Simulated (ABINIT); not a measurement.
Two runs on InP (F-43m).

```
In P
1.0
     0.00000    2.93435    2.93435
     2.93435    0.00000    2.93435
     2.93435    2.93435    0.00000
In P
1 1
Direct
  0.00000 0.00000 0.00000
  0.25000 0.25000 0.25000
```

The cell and positions come from the Crystallography Open Database and are kept as given unless a step says otherwise.

The first (ABINIT, G0W0 on PBE, norm-conserving files, 4×4×4 mesh, 95 bands, screening to 136.1 eV, Godby-Needs plasmon pole) moved the gap on the mesh from 0.69 eV to 1.34 eV.

**Question.** What gap does the second give (ABINIT, QSGW on PBE, norm-conserving files, 4×4×4 mesh, 95 bands, screening to 136.1 eV, Godby-Needs plasmon pole, carried to self-consistency)?

1.54 eV, that is +0.20 eV from the first. Updating levels and orbitals weakens the screening, and without vertex terms the gap overshoots.

The 4×4×4 mesh is coarse for this cell, which bears on the long-range parts of exchange and screening.

The RPA ε∞ on this mesh reaches over 25; with a narrow direct gap a coarse mesh can overstate it, and the correction is then too small.

Measured cost of this study's runs, whether or not they are used above (ABINIT, PBE, InP, 2 atoms, cutoff 33 Ha), all on 8 MPI ranks of Arm Neoverse V2, shared host:

| run | k-mesh | bands | screening cutoff | frequencies | runs | wall time |
| --- | --- | --- | --- | --- | --- | --- |
| SCF | 6×6×6 | – | – | – | 1 | 6.8 s |
| states at fixed density | 4×4×4 | 103 | – | – | 1 | 23 s |
| screening | 4×4×4 | 95 | 5 Ha | plasmon pole | 1 | 10 s |
| G0W0 self-energy | 4×4×4 | 95 | 5 Ha | plasmon pole | 1 | 3.3 s |
| QSGW self-energy, one cycle | 4×4×4 | 95 | 5 Ha | plasmon pole | 5 | 59 to 61 s each |
| screening, one cycle | 4×4×4 | 95 | 5 Ha | plasmon pole | 8 | 3.6 to 8.9 s each |

Each time is that of one step. Some steps read the files of earlier runs, which need not all be listed here.

[Paths, hosts, dates, memory and timing lines, banners, echoed tables and standing remarks are left out of the program output.]

[Logs are printed without paths, hosts, clocks, repeated set-up lines and the standing remarks that a program may print on its own settings, such as how far it seeks lower states.]

[Runs of the session that timed out or met a known fault of the program may be left out.]

[Hosts, paths, dates, database ids (printed as entryN), source tags and the programs' standing remarks are cut or masked in the printed files.]

[G0W0 gaps are taken among the corrected bands and points alone; a level outside them can change the order at an edge.]

[Where the unnamed code stands beside ABINIT at settings called matched, ABINIT's density can come from a denser mesh and the files from another edition; pairs whose starting gaps differed by over 0.03 eV were left out, so agreement reads better than it is.]
